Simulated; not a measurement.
# GaN (F-43m): H_i (antibonding, by N), q = +1

Aim: the structure, spin and electronic states of H_i (antibonding, by N) in GaN (F-43m) with charge +1. The model is a cell of 54 host atoms with 1 H put in.

Calculated with an electronic-structure code; plane-wave PAW DFT, r2SCAN; relaxation and single points of a defect supercell at fixed charge in a uniform background.

### Step 1. Starting point

The cell holds 55 atoms: 27 Ga, 27 N and 1 H. Cell: a = 9.828 Å, b = 9.828 Å, c = 9.828 Å, α = 60.0°, β = 60.0°, γ = 60.0°. It derives from GaN (space group F-43m). Nearest the centre at fractional (0.461, 0.461, 0.285): H55 at 0.00 Å, N28 at 1.06 Å, Ga27 at 1.93 Å, Ga33 at 1.93 Å, Ga45 at 1.93 Å, N26 at 2.49 Å, N32 at 2.49 Å, N44 at 2.49 Å. The cell carries charge +1.

As a file:

```xyz
55
Lattice="0.0000 6.9497 6.9497 6.9497 0.0000 6.9497 6.9497 6.9497 0.0000" Properties=species:S:1:pos:R:3 pbc="T T T"
Ga    0.0000    0.0000    0.0000
N     1.1583    1.1583    1.1583
Ga    2.3166    2.3166    0.0000
N     3.4749    3.4749    1.1583
Ga    4.6331    4.6331    0.0000
N     5.7914    5.7914    1.1583
Ga    2.3166    0.0000    2.3166
N     3.4749    1.1583    3.4749
Ga    4.6331    2.3166    2.3166
N     5.7914    3.4749    3.4749
Ga    6.9497    4.6331    2.3166
N     8.1080    5.7914    3.4749
Ga    4.6331    0.0000    4.6331
N     5.7914    1.1583    5.7914
Ga    6.9497    2.3166    4.6331
N     8.1080    3.4749    5.7914
Ga    9.2663    4.6331    4.6331
N    10.4246    5.7914    5.7914
Ga    0.0000    2.3166    2.3166
N     1.1583    3.4749    3.4749
Ga    2.3166    4.6331    2.3166
N     3.4749    5.7914    3.4749
Ga    4.6331    6.9497    2.3166
N     5.7914    8.1080    3.4749
Ga    2.3166    2.3166    4.6331
N     3.4749    3.4749    5.7914
Ga    4.6331    4.6331    4.6331
N     5.7914    5.7914    5.7914
Ga    6.9497    6.9497    4.6331
N     8.1080    8.1080    5.7914
Ga    4.6331    2.3166    6.9497
N     5.7914    3.4749    8.1080
Ga    6.9497    4.6331    6.9497
N     8.1080    5.7914    8.1080
Ga    9.2663    6.9497    6.9497
N    10.4246    8.1080    8.1080
Ga    0.0000    4.6331    4.6331
N     1.1583    5.7914    5.7914
Ga    2.3166    6.9497    4.6331
N     3.4749    8.1080    5.7914
Ga    4.6331    9.2663    4.6331
N     5.7914   10.4246    5.7914
Ga    2.3166    4.6331    6.9497
N     3.4749    5.7914    8.1080
Ga    4.6331    6.9497    6.9497
N     5.7914    8.1080    8.1080
Ga    6.9497    9.2663    6.9497
N     8.1080   10.4246    8.1080
Ga    4.6331    4.6331    9.2663
N     5.7914    5.7914   10.4246
Ga    6.9497    6.9497    9.2663
N     8.1080    8.1080   10.4246
Ga    9.2663    9.2663    9.2663
N    10.4246   10.4246   10.4246
H     5.1792    5.1792    6.4037
```

The host's dielectric constants go in as inputs: 6.00 for the electrons alone, 10.56 with the ions, computed on the host (DFPT, PBEsol, on the r2SCAN cell), and a cell off the functional's own equilibrium shifts the ionic part.

The relaxed host is scaled by +3.0 % along all axes; the dielectric constants are those of the unstrained host.

The cell's shortest repeat is 9.8 Å.

### Step 2. Relaxing the atoms, r2SCAN

Random displacements of about 0.05 Å break the site symmetry at the start, so that the relaxation can reach a distorted minimum if there is one. Forces are taken on a 2×2×2 shifted mesh. The cell holds 1 electron fewer than the neutral one, with a uniform background that keeps it neutral on the whole.

File qp1.relax/input.yaml:

```yaml
crystal:
  lattice:
    - [0.0, 2.31656985, 2.31656985]
    - [2.31656985, 0.0, 2.31656985]
    - [2.31656985, 2.31656985, 0.0]
  atoms:
    - { symbol: Ga, position: [0.0, 0.0, 0.0] }
    - { symbol: "N", position: [0.25, 0.25, 0.25] }
  supercell: [3, 3, 3]
  defects:
    - { interstitial: { symbol: H, position: [0.460716, 0.460716, 0.284518] } }
total_charge: 1
basis:
  ecutwfc: 500
  xc_grid: 2
hamiltonian:
  xc: r2scan
  pseudopotentials: { kind: paw, paw: { folder: soft_1 } }
kpoints:
  mp_grid: { grid: [2, 2, 2], shift: [0.5, 0.5, 0.5] }
scf:
  occupations: { method: fixed }
  max_iter: 100
output:
  forces: true
  charged_corrections: { epsilon: 6.0, static_epsilon: 10.56 }
relax:
  f_tol: 0.02
  max_steps: 80
  random_displacement: { amplitude: 0.05, seed: 8501 }
checkpoint:
  write: "../qp1.relax.run"
  compress: false
  write_wavefunctions: true
  write_every: 100000
```

The run is started by

```
$ dft run input.yaml --threads 4 --pin off --max-ram 7536MiB --backend cpu --events-out ev --progress --plain --runs-dir out
```

Numbers of over 12 decimals in the logs are rounded to 6 here.

The program printed:

```text
[... repeated set-up lines and file paths are left out, and long positions are rounded to six places ...]
Engine: dft, aarch64-unknown-linux-gnu
Pseudopotentials: kind: paw
Pseudopotential: Ga, paw, valence charge 13, recommended cutoff 500 eV (meta_gga), soft_1/Ga.paw
Pseudopotential: N, paw, valence charge 5, recommended cutoff 500 eV (meta_gga), soft_1/N.paw
Pseudopotential: H, paw, valence charge 1, recommended cutoff 500 eV (meta_gga), soft_1/H.paw
Functional definition: r2SCAN
  parameter k0 = 0.174
  parameter k1 = 0.065
  parameter a1 = 4.9479
  exchange = r2scan_x(k0 = k0, k1 = k1, a1 = a1)
  correlation = r2scan_c
Crystal: 55 atoms, lattice volume = 671.321 Å³
Basis set: ecut = 500 eV, 16889 PW (Γ), exchange–correlation on 144×144×144 points (8 copies of the dense FFT grid, shifted against one another)
Bands: 298, of which v1, the nominal top of the filled ones, is band 243 counted from 1 (242 counted from 0)
Symmetry: 1 space group operations
k-points: 4 of 8 (time reversal used)
Non-local potential: Ga, projectors of the file, l = 0: 2, l = 1: 2, l = 2: 3, l = 3: 1
Non-local potential: N, projectors of the file, l = 0: 2, l = 1: 2, l = 2: 1
Non-local potential: H, projectors of the file, l = 0: 2, l = 1: 1
PAW form: soft (Blöchl's): semilocal exchange-correlation on the pseudo side does not see the compensation charge
PAW frozen core: Ga, regenerated for the run's functional (the file was generated under x = pbe(κ = 0.804, μ = 0.219515), c = pbe(β = 0.066725))
PAW frozen core: N, regenerated for the run's functional (the file was generated under x = pbe(κ = 0.804, μ = 0.219515), c = pbe(β = 0.066725))
PAW one-centre angular grid: Ga, 590 points (default); XC on 160 Gauss nodes
PAW one-centre angular grid: N, 302 points (default); XC on 160 Gauss nodes
PAW one-centre angular grid: H, 302 points (default); XC on 160 Gauss nodes
Initial density: superposition of atomic densities (chi_scale 0.1, normalization cell, long waves kept (reshape's long-wave potential 0.05 eV rms))
Initial wavefunctions: pseudopotential atomic-orbital guess
Functional: x = r2scan, c = r2scan; τ floored in thin density (d = 2e-4 eV/Å³)
SCF iter   1: F=—  HF=-112795.866796 eV  |F-HF|=—  |Δ(HF+E_count)|=         —  Δρ=1.12e-1  dr2=6.37e1  dr2_τ=6.06e0  ethr=3.10e-3  ⟨swp⟩=4.0  Hψ=3093  notcnv=0  defer=206
preconditioner: auto → Resta (q_TF=auto, 2.585 Å⁻¹)  ε∞=4.3  [insulator: Δε(μ)=2.704 eV  Ē_g=17.443 eV  n_scr=180 (ndim 8)  ℏωp=31.6 eV  f_vac=0.000  ε∞_Penn≈4.3]
SCF iter   2: F=—  HF=-112781.820755 eV  |F-HF|=—  |Δ(HF+E_count)|=    1.40e1  Δρ=5.08e-2  dr2=9.20e0  dr2_τ=9.54e-1  ethr=3.10e-3  ⟨swp⟩=2.0  Hψ=2286  notcnv=0  defer=212
SCF iter   3: F=—  HF=-112782.244035 eV  |F-HF|=—  |Δ(HF+E_count)|=   4.23e-1  Δρ=1.71e-2  dr2=1.64e0  dr2_τ=1.28e-1  ethr=1.89e-3  ⟨swp⟩=2.0  Hψ=1306  notcnv=0  defer=210
SCF iter   4: F=—  HF=-112782.098293 eV  |F-HF|=—  |Δ(HF+E_count)|=   1.46e-1  Δρ=4.16e-3  dr2=8.16e-2  dr2_τ=5.82e-3  ethr=3.36e-4  ⟨swp⟩=3.0  Hψ=1970  notcnv=0  defer=212
SCF iter   5: F=—  HF=-112782.147380 eV  |F-HF|=—  |Δ(HF+E_count)|=   4.91e-2  Δρ=2.77e-3  dr2=4.90e-2  dr2_τ=6.78e-3  ethr=1.68e-5  ⟨swp⟩=3.0  Hψ=2608  notcnv=0  defer=212
SCF iter   6: F=—  HF=-112782.135633 eV  |F-HF|=—  |Δ(HF+E_count)|=   1.17e-2  Δρ=3.93e-4  dr2=9.70e-4  dr2_τ=5.77e-5  ethr=1.01e-5  ⟨swp⟩=3.0  Hψ=2302  notcnv=0  defer=212
SCF iter   7: F=—  HF=-112782.136106 eV  |F-HF|=—  |Δ(HF+E_count)|=   4.73e-4  Δρ=1.60e-4  dr2=1.29e-4  dr2_τ=2.06e-5  ethr=2.00e-7  ⟨swp⟩=3.0  Hψ=2067  notcnv=0  defer=212
SCF iter   8: F=—  HF=-112782.136136 eV  |F-HF|=—  |Δ(HF+E_count)|=   3.04e-5  Δρ=6.37e-5  dr2=2.46e-5  dr2_τ=1.15e-6  ethr=2.66e-8  ⟨swp⟩=3.0  Hψ=2017  notcnv=0  defer=212
SCF iter   9: F=-112782.136145 eV  HF=-112782.136147 eV  |F-HF|=1.38e-6  |Δ(HF+E_count)|=   1.01e-5  Δρ=2.06e-5  dr2=2.55e-6  dr2_τ=2.72e-7  ethr=2.06e-9  ⟨swp⟩=4.0  Hψ=3809  notcnv=0
SCF 1 converged in 9 iterations: F = -112782.136145 eV  dr2 = 2.55e-6
  greatest PAW one-centre occupation: 0.995 electrons in one spin orbital (limit 2), on the Ga atom at site 32 (counted from 0), in its partial waves of l = 2
relax step   1: F+E_penalty+E_count = -112782.13614526 eV  Δ(F+E_penalty+E_count) = +0.000e0 eV  max|allowed force component| = 2.808e0 eV/Å  Δτ_max = 0.0000 Å  (9 SCF iters, dr2 threshold 1.00e-5 eV, accepted)
[... the SCF cycles and remarks between the steps are left out from here to the last step ...]
relax step   2: F+E_penalty+E_count = -112783.68628038 eV  Δ(F+E_penalty+E_count) = -1.550e0 eV  max|allowed force component| = 8.253e-1 eV/Å  Δτ_max = 0.1574 Å  (7 SCF iters, dr2 threshold 1.00e-4 eV, accepted)
relax step   3: F+E_penalty+E_count = -112784.00797566 eV  Δ(F+E_penalty+E_count) = -3.217e-1 eV  max|allowed force component| = 2.436e-1 eV/Å  Δτ_max = 0.0539 Å  (6 SCF iters, dr2 threshold 4.26e-5 eV, accepted)
relax step   4: F+E_penalty+E_count = -112784.06217309 eV  Δ(F+E_penalty+E_count) = -5.420e-2 eV  max|allowed force component| = 9.945e-2 eV/Å  Δτ_max = 0.0482 Å  (6 SCF iters, dr2 threshold 5.12e-6 eV, accepted)
relax step   5: F+E_penalty+E_count = -112784.07914538 eV  Δ(F+E_penalty+E_count) = -1.697e-2 eV  max|allowed force component| = 8.225e-2 eV/Å  Δτ_max = 0.0773 Å  (7 SCF iters, dr2 threshold 8.61e-7 eV, accepted)
relax step   6: F+E_penalty+E_count = -112784.08115615 eV  Δ(F+E_penalty+E_count) = -2.011e-3 eV  max|allowed force component| = 7.153e-2 eV/Å  Δτ_max = 0.0197 Å  (6 SCF iters, dr2 threshold 1.13e-6 eV, accepted)
relax step   7: F+E_penalty+E_count = -112784.08183502 eV  Δ(F+E_penalty+E_count) = -6.789e-4 eV  max|allowed force component| = 9.846e-2 eV/Å  Δτ_max = 0.0767 Å  (6 SCF iters, dr2 threshold 3.50e-6 eV, accepted)
relax step   8: F+E_penalty+E_count = -112784.08468349 eV  Δ(F+E_penalty+E_count) = -2.848e-3 eV  max|allowed force component| = 9.938e-3 eV/Å  Δτ_max = 0.0307 Å  (5 SCF iters, dr2 threshold 7.33e-6 eV, accepted)
iter 1 solved again at ethr=7.67e-10 eV; its pass at ethr=3.10e-3 eV (dr2=3.73e-6 eV) is discarded
SCF iter   1: F=—  HF=-112784.084684 eV  |F-HF|=—  |Δ(HF+E_count)|=         —  Δρ=2.37e-5  dr2=3.73e-6  dr2_τ=1.83e-7  ethr=7.67e-10  ⟨swp⟩=1.0  Hψ=2996  notcnv=0  defer=199
SCF iter   2: F=—  HF=-112784.084684 eV  |F-HF|=—  |Δ(HF+E_count)|=   1.45e-8  Δρ=1.41e-5  dr2=1.37e-6  dr2_τ=3.17e-8  ethr=7.67e-10  ⟨swp⟩=2.5  Hψ=1746  notcnv=0  defer=199
SCF iter   3: F=—  HF=-112784.084684 eV  |F-HF|=—  |Δ(HF+E_count)|=   2.93e-7  Δρ=5.90e-6  dr2=2.46e-7  dr2_τ=2.42e-8  ethr=2.82e-10  ⟨swp⟩=2.0  Hψ=1965  notcnv=0  defer=199
SCF iter   4: F=-112784.084684 eV  HF=-112784.084684 eV  |F-HF|=7.45e-9  |Δ(HF+E_count)|=   2.54e-8  Δρ=1.68e-6  dr2=1.32e-8  dr2_τ=3.54e-10  ethr=2.06e-11  ⟨swp⟩=4.0  Hψ=4091  notcnv=0
SCF 9 converged in 4 iterations: F = -112784.084684 eV  dr2 = 1.32e-8
relax step   9: F+E_penalty+E_count = -112784.08468448 eV  Δ(F+E_penalty+E_count) = -9.912e-7 eV  max|allowed force component| = 1.043e-2 eV/Å  Δτ_max = 0.0000 Å  (4 SCF iters, accepted)
NSCF: frozen V_eff on 4 k-points
the band table was solved once a step of the walk had ended and its energy, with any forces and stress, was formed, with the checks that follow a solve (4625 applications of the Hamiltonian). They found nothing against the state; [...]
iter 1 solved again at ethr=2.73e-12 eV; its pass at ethr=3.10e-3 eV (dr2=1.33e-8 eV) is discarded
SCF iter   1: F=—  HF=-112784.084684 eV  |F-HF|=—  |Δ(HF+E_count)|=         —  Δρ=1.68e-6  dr2=1.32e-8  dr2_τ=3.53e-10  ethr=2.73e-12  ⟨swp⟩=2.2  Hψ=4198  notcnv=0
SCF iter   2: F=-112784.084684 eV  HF=-112784.084684 eV  |F-HF|=3.11e-9  |Δ(HF+E_count)|=   5.82e-9  Δρ=1.09e-6  dr2=5.98e-9  dr2_τ=1.06e-10  ethr=2.72e-12  ⟨swp⟩=3.0  Hψ=2891  notcnv=0
SCF 10 converged in 2 iterations: F = -112784.084684 eV  dr2 = 5.98e-9
NSCF: frozen V_eff on 4 k-points
the band table was solved once a step of the walk had ended and its energy, with any forces and stress, was formed, with the checks that follow a solve (3589 applications of the Hamiltonian). They found nothing against the state; [...]
SCF converged after 2 iterations
Free energy (F): -112784.084684 eV
Harris-Foulkes:  -112784.084684 eV  (|F-HF|=3.11e-9)
Internal energy: -112784.084684 eV  (E = F + TS)
E sigma→0 (E₀):  -112784.084684 eV
Fermi energy:    8.095062 eV
--- Per-component energies (eV) ---
  E_band       = -972.249972
  E_kinetic    = 6403.206626
  E_local      = -40067.797707  (includes V_loc(G=0)·N_el)
  E_nonlocal   = -1439.956632
  E_hartree    = 24927.981160
  E_xc         = -3094.158113
  E_vxc        = -3734.089187  (∫ρ·V_xc dr)
  E_paw        = -57807.886633  (= ΣΔE_a)
  E_vpaw       = -12194.525115  (= ΣTr[D̂ρ^β])
  E_aug_tail   = 0.000652  (compensation charges beyond the density's cutoff)
  E_vtau       = 204.948822  (kinetic-family band-sum trace: ∫τ·v_τ [+ j·A + Jᵃ·Aᵃ] dr)
  E_ewald      = -41687.043024
  E_core_change = -18.431014  (= ΣΔE_core)
  E_smearing   = -0.000000  (= −TS)
  E_closure    = 0.000000  (closes the sum)
  E_deformation_potential = 16.598182  (in the stress; not in F)
  Σ components = -112784.084684   (vs F -112784.084684, Δ=0.00e0)
--- Forces (eV/Å), atoms counted from 1 ---
  atom   1  Ga     0.00109256    -0.00020130    -0.00103418
  atom   2  N     -0.00070942    -0.00073012    -0.00041007
  [... 23 atoms left out ...]
  atom  26  N      0.00184881     0.00146872     0.00120727
  atom  27  Ga     0.00013426     0.00218931    -0.00120386
  atom  28  N     -0.00538628    -0.00447736     0.00349394
  [... 2 atoms left out ...]
  atom  31  Ga     0.00032486     0.00000488     0.00087502
  atom  32  N     -0.00099849     0.00037125    -0.00032633
  atom  33  Ga     0.00248880    -0.00021371     0.00340387
  [... 9 atoms left out ...]
  atom  43  Ga     0.00000470     0.00021113     0.00053710
  atom  44  N     -0.00009156    -0.00165372     0.00080957
  atom  45  Ga    -0.00030247     0.00179149     0.00185963
  [... 9 atoms left out ...]
  atom  55  H      0.00824618     0.00743138    -0.01029343
  max |Σ_I F_I| component: 7.91e-3 eV/Å
--- Charged-cell corrections in eV (Makov–Payne, q = +1.000 e, ε = 10.560) ---
  F (periodic)     = -112784.084684  (uncorrected; the corrections below are reported, never added to it)
  E_corr1          = +0.224899  (monopole, q²α_M/2εL)
  F Makov-Payne    = -112783.859785  (F + E_corr1; no measured alignment; for a localised charge, not one spread in a band: unchecked)
  no potential alignment in this run, which stands beside a crystal: run the host's input off dft write-host-input, and read the two finished runs by dft place-levels (neither reads a slab, a wire or a sheet, whose cell leaves a vacuum)
--- Band table (eV) ---
  k-point 0: bands = ["-8.6430", "-7.7966", "-7.5128", "-7.4199", [... 290 left out ...] "17.1345", "17.1929", "17.9139", "18.2179"]
  k-point 1: bands = ["-8.6369", "-7.7003", "-7.5544", "-7.4689", [... 290 left out ...] "16.7761", "17.1423", "17.4233", "17.6719"]
  [... further k-points left out ...]
--- Relaxed structure (9 steps of the walk, 9 accepted, 0 SCFs on fresh bases) ---
  F+E_penalty+E_count = -112784.08468448 eV   max|allowed force component| = 1.043e-2 eV/Å
  atoms:
    - { symbol: Ga, position: [-0.000650, -0.001020, 0.001021] }
    - { symbol: N, position: [0.083144, 0.082785, 0.083804] }
    [... 23 atoms left out ...]
    - { symbol: N, position: [0.416010, 0.415647, 0.082999] }
    - { symbol: Ga, position: [0.325842, 0.325508, 0.332806] }
    - { symbol: N, position: [0.428972, 0.428624, 0.379313] }
    [... 2 atoms left out ...]
    - { symbol: Ga, position: [0.331303, 0.667305, -0.000297] }
    - { symbol: N, position: [0.415993, 0.750982, 0.083027] }
    - { symbol: Ga, position: [0.325815, 0.681419, 0.332860] }
    [... 9 atoms left out ...]
    - { symbol: Ga, position: [0.667671, 0.330931, -0.000286] }
    - { symbol: N, position: [0.751342, 0.415618, 0.083052] }
    - { symbol: Ga, position: [0.681802, 0.325448, 0.332878] }
    [... 9 atoms left out ...]
    - { symbol: H, position: [0.471998, 0.471556, 0.250629] }
```

Wall time 8.9 min (4 threads of Arm Neoverse V1, shared host); peak memory 5.6 GiB.

Relaxation path:

```csv
step,energy less that of the first step (eV),largest force component (eV/Å)
1,0.0000,2.8083
2,-1.5501,0.8253
3,-1.8718,0.2436
4,-1.9260,0.0994
5,-1.9430,0.0823
6,-1.9450,0.0715
7,-1.9457,0.0985
8,-1.9485,0.0099
9,-1.9485,0.0104
```

The atoms that moved most (Å, from the sites as typed, ahead of the random displacement, the mean shift of all atoms taken out):

```csv
atom,dx,dy,dz,length
N28,-0.173,-0.173,0.172,0.299
H55,-0.156,-0.156,0.157,0.271
Ga29,0.142,0.141,-0.141,0.245
Ga27,-0.054,-0.054,-0.103,0.129
Ga45,-0.054,0.103,0.054,0.128
Ga33,0.103,-0.054,0.054,0.128
Ga19,0.010,0.014,-0.014,0.022
Ga25,0.014,0.014,-0.010,0.022
```

The largest force component ends at 0.0104 eV/Å, within the tolerance of 0.02 eV/Å. The energy fell by 1.95 eV, counted from the randomly displaced start.

Neighbours of H55 at the end:

```csv
atom,distance (Å)
N28,1.033
Ga45,2.124
Ga33,2.125
Ga27,2.126
N44,2.330
N32,2.330
N26,2.331
Ga49,2.774
Ga43,2.775
Ga31,2.775
```

(Continued in part 2 of 2.)

[Logs are printed without paths, hosts, clocks, repeated set-up lines and the standing remarks that a program may print on its own settings, such as how far it seeks lower states.]

[Hosts, paths, dates, database ids (printed as entryN), source tags and the programs' standing remarks are cut or masked in the printed files.]

[A defect's name tells the site on which it was built; relaxed atoms can leave that site.]

[For some hosts the program warned that the k-mesh of the response run may be too coarse for force constants and the static dielectric constant; such warnings are not shown here.]
